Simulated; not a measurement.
# Angle-resolved view of the (100) face of Sb (5-atom slab), part 2 of 3

Aim: the bands that angle-resolved photoemission would see on the (100) face of Sb (5-atom slab), and the vacuum level.

DFT, r2SCAN, plane-wave PAW, default files, scalar-relativistic (the session's first sound run).

So far, work function, upper face (eV): step 3 (relaxing the atoms) 4.29.

This is not the structure that Sb takes at ambient pressure and room temperature (space group No. 166); it is a model or a phase of other conditions.

**4. Layer-resolved bands, DOS and potential**

This is the main run. States are solved along the surface zone's path and weighed by where they lie along the normal, since photoemission sees the top layers.

File input.yaml:

```yaml
crystal:
  lattice:
    - [3.16, 0.0, 0.0]
    - [0.0, 3.16, 0.0]
    - [0.0, 0.0, 26.64]
  atoms:
    - { symbol: Sb, position: [1.0, 1.0, 0.7279565074] }
    - { symbol: Sb, position: [1.0, 1.0, 0.6188816541] }
    - { symbol: Sb, position: [1.0, 1.0, 0.5] }
    - { symbol: Sb, position: [1.0, 1.0, 0.3811183459] }
    - { symbol: Sb, position: [1.0, 1.0, 0.2720434926] }
kpoints:
  mp_grid: { grid: [12, 12, 1] }
scf:
  occupations: { method: fermi_dirac, width: 0.05 }
  n_extra_bands: 10
hamiltonian:
  xc: r2scan
  pseudopotentials: { kind: paw }
output:
  forces: true
  write_potential: true
  volumetric_format: []
  efg: { contact_densities: true }
  dos:
    projected: true
    de: 0.05
    e_range: [-30, 12]
    method: { smearing: { sigma: 0.15, scheme: gaussian } }
  eigenstates:
    kpoints:
      - [0.5, 0.5, 0.0]
      - [0.475, 0.475, 0.0]
      - [0.45, 0.45, 0.0]
      - [0.425, 0.425, 0.0]
      - [0.4, 0.4, 0.0]
      - [0.375, 0.375, 0.0]
      # [... 40 more points ...]
      - [0.5, 0.42857143, 0.0]
      - [0.5, 0.46428571, 0.0]
    e_range: [-8.0, 4.0]
    unfold:
      supercell_matrix: [[1, 0, 0], [0, 1, 0], [0, 0, 1]]
      layers:
        axis: 3
        edges: [0.121894, 0.326581, 0.445462, 0.554538, 0.673419, 0.878106]
```

On the command line:

```
$ dft run input.yaml --threads 4 --pin off --max-ram 8192MiB --backend cpu --events-out ev --progress --plain --runs-dir out
```

Numbers of over 12 decimals in the logs are rounded to 6 here.

What it wrote:

```text
[...]
Crystal: 5 atoms, lattice volume = 266.016 Å³
Basis set: ecut = 500 eV, 6717 PW (Γ), exchange–correlation on 96×96×800 points (64 copies of the dense FFT grid, shifted against one another)
Bands: 48, of which v1, the nominal top of the filled ones, is band 38 counted from 1 (37 counted from 0)
Symmetry: 16 space group operations
[...]
k-points: 28 of 144
[...]
SCF iter   1: F=—  HF=-32494.785392 eV  |F-HF|=—  |Δ(HF+E_count)|=         —  Δρ=3.62e-3  dr2=2.77e-2  dr2_τ=2.36e-3  ethr=1.77e-3  ⟨swp⟩=10.9  Hψ=6307  notcnv=0  defer=13
[...]
SCF iter   7: F=-32494.807900 eV  HF=-32494.807900 eV  |F-HF|=1.08e-8  |Δ(HF+E_count)|=   4.02e-8  Δρ=2.12e-6  dr2=2.19e-8  dr2_τ=8.29e-10  ethr=1.33e-10  ⟨swp⟩=18.0  Hψ=10981  notcnv=0
SCF 1 converged in 7 iterations: F = -32494.807900 eV  dr2 = 2.19e-8
[...]
SCF converged after 7 iterations
Free energy (F): -32494.807900 eV
[...]
Internal energy: -32494.776125 eV  (E = F + TS)
E sigma→0 (E₀):  -32494.792013 eV
Entropy (-TS):   -0.031776 eV (-6.355 meV/atom)
Fermi energy:    3.675459 eV
[...]
--- Forces (eV/Å), atoms counted from 1 ---
  atom   1  Sb     0.00000000     0.00000000     0.04111293
  atom   2  Sb     0.00000000    -0.00000000    -0.11044420
  atom   3  Sb     0.00000000    -0.00000000     0.00000000
  atom   4  Sb     0.00000000    -0.00000000     0.11044420
  atom   5  Sb     0.00000000     0.00000000    -0.04111293
  max |Σ_I F_I| component: 5.74e-27 eV/Å
[...]
atom   1  Sb V_zz =    -9.826009   η = 0.0000   by run symmetry: allowed
            electrostatic potential = -8402.742395 V   contact ρ = 1349279.039596 e/Å³
  atom   2  Sb V_zz =    -1.094842   η = 0.0000   by run symmetry: allowed
            electrostatic potential = -8402.598977 V   contact ρ = 1349273.306014 e/Å³
  atom   3  Sb V_zz =    -3.785790   η = 0.0000   by run symmetry: allowed
            electrostatic potential = -8402.603154 V   contact ρ = 1349279.549306 e/Å³
  atom   4  Sb V_zz =    -1.094842   η = 0.0000   by run symmetry: allowed
            electrostatic potential = -8402.598977 V   contact ρ = 1349273.306014 e/Å³
  atom   5  Sb V_zz =    -9.826009   η = 0.0000   by run symmetry: allowed
            electrostatic potential = -8402.742395 V   contact ρ = 1349279.039596 e/Å³
--- Band table (eV; the first three rows and the last of 28) ---
  k-point 0: bands = [... 34 lower, 5.8804, 6.8060, 6.8060, 7.0121, 7.0121, 7.7301, 7.7301, 7.7717, ... 6 higher]
  k-point 1: bands = [... 34 lower, 5.6343, 5.8075, 6.0207, 6.5715, 6.9031, 7.1093, 7.3697, 7.7248, ... 6 higher]
  k-point 2: bands = [... 34 lower, 3.8350, 4.3745, 4.6631, 5.3650, 5.7512, 6.2841, 7.1838, 7.3903, ... 6 higher]
  k-point 27: bands = [... 34 lower, 0.8578, 0.8578, 1.5788, 1.5788, 1.8854, 1.8854, 2.3263, 3.6834, ... 6 higher]
```

The job ended after 20 s (4 threads of Arm Neoverse V2, shared host; peak memory 1.3 GiB).

This step gave:

```
free energy                                    : -32494.8079 eV
energy at zero smearing                        : -32494.7920 eV
smearing term TS                               : 0.03178 eV
Fermi energy                                   : 3.675 eV
share of occupied states in no projected shell : 0.0029 of the occupied states in the window
DOS at the Fermi level                         : 3.850 states/eV/cell
work function, upper face                      : 4.264 eV
work function, lower face                      : 4.264 eV
```

A(k,E), total over k along the path and E. Zero: Fermi level.

Ten even steps from '0' (0.02 eV⁻¹) to '9' (5.14 eV⁻¹), each cell a mean:
```
001200366630004312000000323100
000112457710002330000000241000
000025458421114520000001323000
110024665111211220012222133111
222247772000000331121000023422
012565660000000124200000023410
125765742000000154000000024331
577558401210001232100001224465
987787100122222133212222103779
446884200000000012531100134864
666861120000000005330012344556
579412112000000023344334432365
973000201210001211444444323369
210000120012221002522322233422
100000002100000121132233244101
310000000221112200032223430013
220000000001210000014454200122
222000000000000000001210000222
012100000000000000000000002210
212200000000000000000000022112
121210000000000000000001222121
312120000000000000001122221213
```
Columns: k along the path (Å⁻¹) from 0 to 3.39; rows upwards: E (eV) from -7.7 to 1.71.

A(k,E), top over k along the path and E. Zero: Fermi level.

Ten even steps from '0' (0.00 eV⁻¹) to '9' (1.08 eV⁻¹), each cell a mean:
```
001200366620003412100000223100
000121468610001330000000261000
000024467432124530000001333000
110024764112221220012332134111
232249862000000341121000013432
012676550000000124200000013510
125884642000000155000000023331
477656302310001333100001323354
997676100123332124312332102679
546664200000000002531100024775
665741220000000004430001234456
567311012000000023343223442365
752000101321012311344344323357
110000010023332001423432333311
000000001000000010133233233000
210000000111111100022223420012
220000000001110000013443100122
332000000000000000001110000233
013100000000000000000000002310
212200000000000000000000023212
121310000000000000000000232121
212120000000000000000122321212
```
Columns: k along the path (Å⁻¹) from 0 to 3.39; rows upwards: E (eV) from -7.7 to 1.71.

A(k,E), middle over k along the path and E. Zero: Fermi level.

Values in eV⁻¹, 12 rows by 16 columns, each cell a mean:
```
0.05 0.21 0.16 0.32 0.67 0.26 0.04 0.20 0.23 0.05 0.02 0.02 0.08 0.45 0.19 0.05
0.04 0.04 0.38 0.53 0.66 0.12 0.07 0.12 0.33 0.04 0.08 0.20 0.31 0.42 0.15 0.04
0.09 0.19 0.42 0.89 0.28 0.03 0.02 0.03 0.32 0.21 0.29 0.18 0.07 0.20 0.26 0.09
0.23 0.35 0.58 0.71 0.30 0.06 0.03 0.04 0.34 0.39 0.04 0.02 0.02 0.13 0.37 0.26
0.62 0.81 0.92 0.22 0.12 0.30 0.30 0.31 0.29 0.33 0.07 0.06 0.07 0.09 0.67 0.61
1.04 0.93 0.49 0.08 0.03 0.03 0.06 0.04 0.04 0.33 0.17 0.07 0.17 0.39 0.43 0.97
0.60 0.39 0.15 0.17 0.06 0.03 0.02 0.03 0.05 0.31 0.49 0.45 0.39 0.29 0.54 0.62
0.16 0.05 0.03 0.12 0.18 0.05 0.05 0.05 0.11 0.28 0.45 0.24 0.42 0.47 0.28 0.19
0.22 0.04 0.01 0.02 0.11 0.24 0.22 0.24 0.18 0.04 0.27 0.47 0.35 0.24 0.07 0.23
0.11 0.15 0.01 0.01 0.01 0.03 0.06 0.04 0.02 0.01 0.08 0.24 0.14 0.04 0.18 0.11
0.39 0.15 0.06 0.00 0.01 0.01 0.01 0.01 0.01 0.01 0.02 0.03 0.03 0.15 0.14 0.39
0.27 0.31 0.15 0.00 0.00 0.00 0.00 0.00 0.00 0.00 0.02 0.13 0.21 0.12 0.38 0.27
```
Columns: k along the path (Å⁻¹) from 0 to 3.39; rows upwards: E (eV) from -7.7 to 1.71.

Peaks of A(k,E) at the labelled points: for each region the eleven nearest the zero at most, each over 6 % of that point's highest, and the highest may be left out; weight and spread sum the levels within three half widths or 0.3 eV, so near peaks share levels. Peaks of the spectral function, the first 40 of 55 rows:

```csv
point,weight on,E (eV),A (1/eV),weight near the peak,rms spread of levels (eV)
M,total,-3.62,6.228,4,0.1
M,total,-3.52,6.28,4,0.1
M,total,-2.82,4.904,2,0
M,total,-2.08,5.462,4,0.153
M,total,-1.8,5.489,4,0.153
M,total,-1.36,2.87,3,0.208
M,total,0,2.252,1,0
M,top,-5.62,0.609,0.267,0
M,top,-4.96,0.459,0.189,0
M,top,-3.48,1.182,0.669,0.095
M,top,-2.82,1.053,0.432,0
M,top,-2.1,1.404,0.895,0.148
M,top,-1.82,1.016,0.895,0.148
M,top,-1.36,0.477,0.485,0.205
M,top,0,0.557,0.251,0
M,middle,-6.78,1.16,0.54,0
M,middle,-4.94,0.486,0.211,0
M,middle,-3.66,1.032,0.454,0.031
M,middle,-2.82,2.286,1.049,0
M,middle,-1.78,1.043,0.689,0.219
M,middle,-1.36,0.629,0.672,0.21
M,middle,0,0.147,0.056,0
Γ,total,-5.22,2.164,1,0
Γ,total,-4.04,2.174,1,0
Γ,total,-1.98,2.153,1,0
Γ,total,0.42,2.167,1,0
Γ,top,-5.22,0.297,0.135,0
Γ,top,-4.04,0.56,0.26,0
Γ,top,-1.98,0.552,0.257,0
Γ,top,0.42,0.545,0.253,0
Γ,middle,-5.22,0.531,0.249,0
Γ,middle,-4.04,0.097,0.04,0
Γ,middle,-1.98,0.68,0.319,0
Γ,middle,0.42,0.132,0.058,0
X,total,-5.56,3.031,2,0.105
X,total,-5.42,3.066,2,0.105
X,total,-4.74,2.444,1,0
X,total,-3.98,2.699,2,0.172
X,total,-3.64,2.824,3,0.3
X,total,-3.26,2.566,2,0.195
```

The DOS has structure finer than the step of the table below, so its rows give means over 2 eV, whole bins alone (the curve runs from -30.0 to 4.42 eV). Peaks (eV: height): total -29.9: 133; Sb 5p -3.2: 4.02, -1.8: 4.56, 0.1: 3.57, 2.0: 3.43; Sb 5s -10.3: 2.49, -9.8: 2.09, -7.2: 0.861, 0.0: 0.411; Sb 4d -29.9: 133.

DOS against E, zero at the Fermi level; means over each step; values in states/eV/cell:

```csv
E (eV),total,Sb 5p,Sb 5s,Sb 4d
-14,0,4.9e-6,1.1e-4,0
-12,0.919,0.176,0.741,1.8e-4
-10,2.27,0.448,1.82,0.00185
-8,1.51,0.289,1.22,0.00112
-6,0.531,0.282,0.247,1.7e-4
-4,2.72,2.58,0.118,0.00218
-2,3.38,3.10,0.234,0.00340
0,2.54,2.21,0.262,0.00291
2,2.63,2.26,0.207,0.00209
```

Sums over each group's atoms; a table of it gives point samples, which can step over narrow peaks. Table of DOS of the group by E, zero at the Fermi level; 7 of 12 lines; values in states/eV:

```csv
E (eV),other layers: Sb 5p,layer 3: Sb 5p,other layers: Sb 5s,layer 1: Sb 5p,layer 2: Sb 5p,layer 3: Sb 5s,layer 2: Sb 5s
-14,0,0,0,0,0,0,0
-12,0.0698,0.0280,0.314,0.0320,0.0378,0.0820,0.192
-10,0.184,0.101,0.803,0.0876,0.0963,0.401,0.396
-8,0.107,0.0613,0.534,0.0530,0.0536,0.270,0.255
-6,0.0201,0.0113,0.108,0.00974,0.0104,0.0264,0.0508
-4,0.906,0.570,0.0320,0.459,0.447,0.0277,0.0143
-2,1.62,0.550,0.140,0.823,0.801,0.0712,0.0755
0,1.32,0.651,0.167,0.699,0.616,0.0624,0.102
2,1.28,0.536,0.105,0.622,0.661,0.0542,0.0647
4,1.19,0.500,0.0498,0.550,0.638,0.0155,0.0210
```

Simulated valence spectra by photon energy, shown to 13 eV, since a deeper line would dwarf them at some energies; the 100 % can be that line's tail at the edge; this run's widths, added to any smearing of the DOS itself: Gaussian 0.6 eV, Lorentzian 0.05 eV plus 0.05 an eV of depth. Intensity against binding energy, zero at the Fermi level; values in % of the maximum within 13 eV:

```csv
binding energy (eV),21.2 eV,150 eV,600 eV,1486.7 eV,5950 eV
-1.0,1.20,1.34,4.56,3.34,1.81
-0.5,4.69,3.92,8.20,6.98,5.12
0.0,37.2,28.2,41.4,40.5,35.9
0.5,53.9,40.4,58.3,57.6,51.5
1.0,62.5,43.8,65.3,64.8,57.2
1.5,87.9,58.8,88.4,88.2,77.6
2.0,97.2,64.7,97.1,97.0,85.4
2.5,82.6,51.7,80.8,80.6,69.6
3.0,94.4,57.1,90.6,90.7,77.8
3.5,90.7,54.9,87.5,87.5,75.0
4.0,66.2,39.8,65.0,64.6,54.8
4.5,46.3,28.7,47.7,46.8,39.5
5.0,33.3,24.2,38.3,37.1,32.0
5.5,15.5,18.9,26.0,24.2,22.4
6.0,6.28,19.6,22.2,20.0,20.6
6.5,4.69,25.6,26.0,23.5,26.0
7.0,5.43,36.9,34.9,32.0,37.1
7.5,6.83,53.4,47.9,44.6,53.2
8.0,8.72,71.9,62.5,58.7,71.4
8.5,10.3,81.9,70.9,66.8,81.4
9.0,11.5,88.8,77.0,72.8,88.7
9.5,12.2,96.4,83.5,79.0,96.6
10.0,12.0,99.9,86.3,81.6,99.9
10.5,10.3,90.1,78.9,74.3,90.3
11.0,6.84,70.5,64.2,59.8,71.3
11.5,-,55.4,52.7,48.4,56.4
12.0,-,42.2,42.4,38.0,42.9
12.5,-,27.8,31.3,27.0,28.5
```

Maxima picked by a test of local sharpness, so broad peaks and shoulders can be missing; peaks within 0.45 eV of a curve's cut are left out. Valence peaks, by row:

```csv
photon energy (eV),binding energy (eV),height (% of the maximum within 13 eV),main shell,its share (%)
21.2,3.2,96.54,Sb 5p,99.97
21.2,1.85,100,Sb 5p,99.95
150,10,100,Sb 5s,93.55
150,3.2,58.47,Sb 5p,81.55
150,1.85,66.81,Sb 5p,74.44
150,0.4,40.82,Sb 5p,66.21
600,10,86.38,Sb 5s,79.01
600,3.2,92.7,Sb 5p,86.3
600,1.85,100,Sb 5p,82.67
600,0.4,58.59,Sb 5p,75.96
1487,9.95,81.67,Sb 5s,81.29
1487,3.2,92.85,Sb 5p,88.72
1487,1.85,100,Sb 5p,84.95
1487,0.4,57.83,Sb 5p,78.93
5950,9.95,100,Sb 5s,90.21
5950,3.2,79.74,Sb 5p,86.63
5950,1.85,88.14,Sb 5p,80.73
5950,0.4,51.86,Sb 5p,73.65
```

The planar mean, electrostatic potential oscillates, so the rows of the table below give means over windows of 3.06 Å about each position, cut where the curve ends. Its maxima inside the range that stand out by 2 % of the span (Å: eV): 8.7: 1.88, 11.7: 2.60, 14.9: 2.60, 18.0: 1.88. Its minima: 7.3: -9.05, 10.1: -9.14, 13.3: -9.14, 16.5: -9.14, 19.3: -9.05.

From the Fermi level. The planar mean, electrostatic potential by z; means over each step:

z (Å), planar mean, electrostatic potential (eV) and a bar from the least value:
```
     1.53       4.26 ##############################
     4.59       3.90 #############################
     7.65      -3.56 
    10.71      -3.34 #
    13.77      -3.34 #
    16.83      -3.62 
    19.89      -2.95 ###
    22.95       4.23 ##############################
    26.01       4.26 ##############################
```

Window up to 4.4 eV; the window's lower edge cuts through Sb 4d, whose entries are artefacts of the cut. Shell moments, by row:

```csv
element,shell,occupied states an atom,centre of occupied part (eV),rms width of occupied part (eV),centre up to the window's top (eV),rms width up to the window's top (eV)
Sb,5s,1.803,-8.72,2.849,-7.815,4.033
Sb,5p,3.163,-3.445,2.826,-1.161,3.651
Sb,4d,8.133,-29.84,0.5855,-29.83,0.7512
```

Recipe: projected DOS times atomic cross section and asymmetry factor (linear light, 30° from the polarisation), occupied states only, Fermi edge at 77 K, a Lorentzian width of 0.05 eV growing by 0.05 eV per eV of binding energy, and a resolution of 0.6 eV. Each atom is damped by exp[−depth/(λ cos θ)], θ = 0° from the normal, λ from the universal curve. Curves are cut 10 eV under the photon energy, above any shell that the free atom's threshold puts out of reach, or at the lower edge of the window: 11.2 eV at 21.2 eV, 30 eV at 150 eV, 30 eV at 600 eV, 30 eV at 1486.7 eV and 30 eV at 5950 eV. Matrix elements of the solid and inelastic losses aren't modelled, nor non-dipole terms, which matter above 3 keV.

Share of each shell in the spectrum's area (%), by photon energy:

```csv
shell,21.2 eV,150 eV,600 eV,1486.7 eV,5950 eV
Sb 5s,0.3,42.7,4.9,7.4,27.7
Sb 5p,99.7,19.6,5.2,8.2,19.0
Sb 4d,0.0,37.8,89.9,84.4,53.2
```

The window's lower edge cuts through Sb 4d, so the shares at energies that reach it are artefacts of the cut.

Cross sections used, in Mb an electron:

```csv
shell,21.2 eV,150 eV,600 eV,1486.7 eV,5950 eV
Sb 5s,0.016,0.023,0.0034,7.3e-4,5.3e-5
Sb 5p,0.97,0.010,0.0022,5.0e-4,2.4e-5
Sb 4d,-,0.035,0.033,0.0043,6.1e-5
```

Regions along c: top from 17.9 to 23.4 Å, middle from 11.9 to 14.8 Å.

States with weight above 0.08 nearest the zero at M of the zone, within the window kept, -8.0 to 1.8 eV (levels that the program groups as degenerate share a row):

```csv
E (eV),"weight, total","weight, top","weight, middle"
-6.77,1.00,0.18,0.54
-5.61,1.00,0.27,0.04
-4.95,1.00,0.19,0.21
-3.67,2.00,0.24,0.44
-3.47,2.00,0.43,0.01
-2.82,2.00,0.43,1.05
-2.10,2.00,0.56,0.02
-1.79,2.00,0.33,0.44
-1.35,1.00,0.15,0.23
0.01,1.00,0.25,0.06
```

States with weight above 0.08 nearest the zero at Γ of the zone, within the window kept, -8.0 to 1.8 eV (levels that the program groups as degenerate share a row):

```csv
E (eV),"weight, total","weight, top","weight, middle"
-5.22,1.00,0.14,0.25
-4.04,1.00,0.26,0.04
-1.98,1.00,0.26,0.32
0.41,1.00,0.25,0.06
```

States with weight above 0.08 nearest the zero at X of the zone, within the window kept, -8.0 to 1.8 eV (levels that the program groups as degenerate share a row):

```csv
E (eV),"weight, total","weight, top","weight, middle"
-7.76,1.00,0.18,0.22
-5.61,1.00,0.12,0.23
-5.39,1.00,0.22,0.01
-4.73,1.00,0.22,0.51
-3.99,1.00,0.28,0.01
-3.64,1.00,0.16,0.23
-3.25,1.00,0.14,0.24
-2.02,1.00,0.26,0.04
0.18,1.00,0.25,0.34
```

The largest force component on a free atom is 0.110 eV/Å, so the geometry isn't quite at rest for these settings. At the Fermi level the DOS is 3.85 states/eV a cell, and on the broadened curves Sb 5p holds 87 % of the total there.

(Continued in part 3 of 3.)

[Logs are printed without paths, hosts, clocks, repeated set-up lines and the standing remarks that a program may print on its own settings, such as how far it seeks lower states.]

[Hosts, paths, dates, database ids (printed as entryN), source tags and the programs' standing remarks are cut or masked in the printed files.]

[Maps of the electrostatic potential energy from the program leave out the sawtooth potential of an applied field or a dipole correction, so their vacuum need not be flat; work functions include it.]
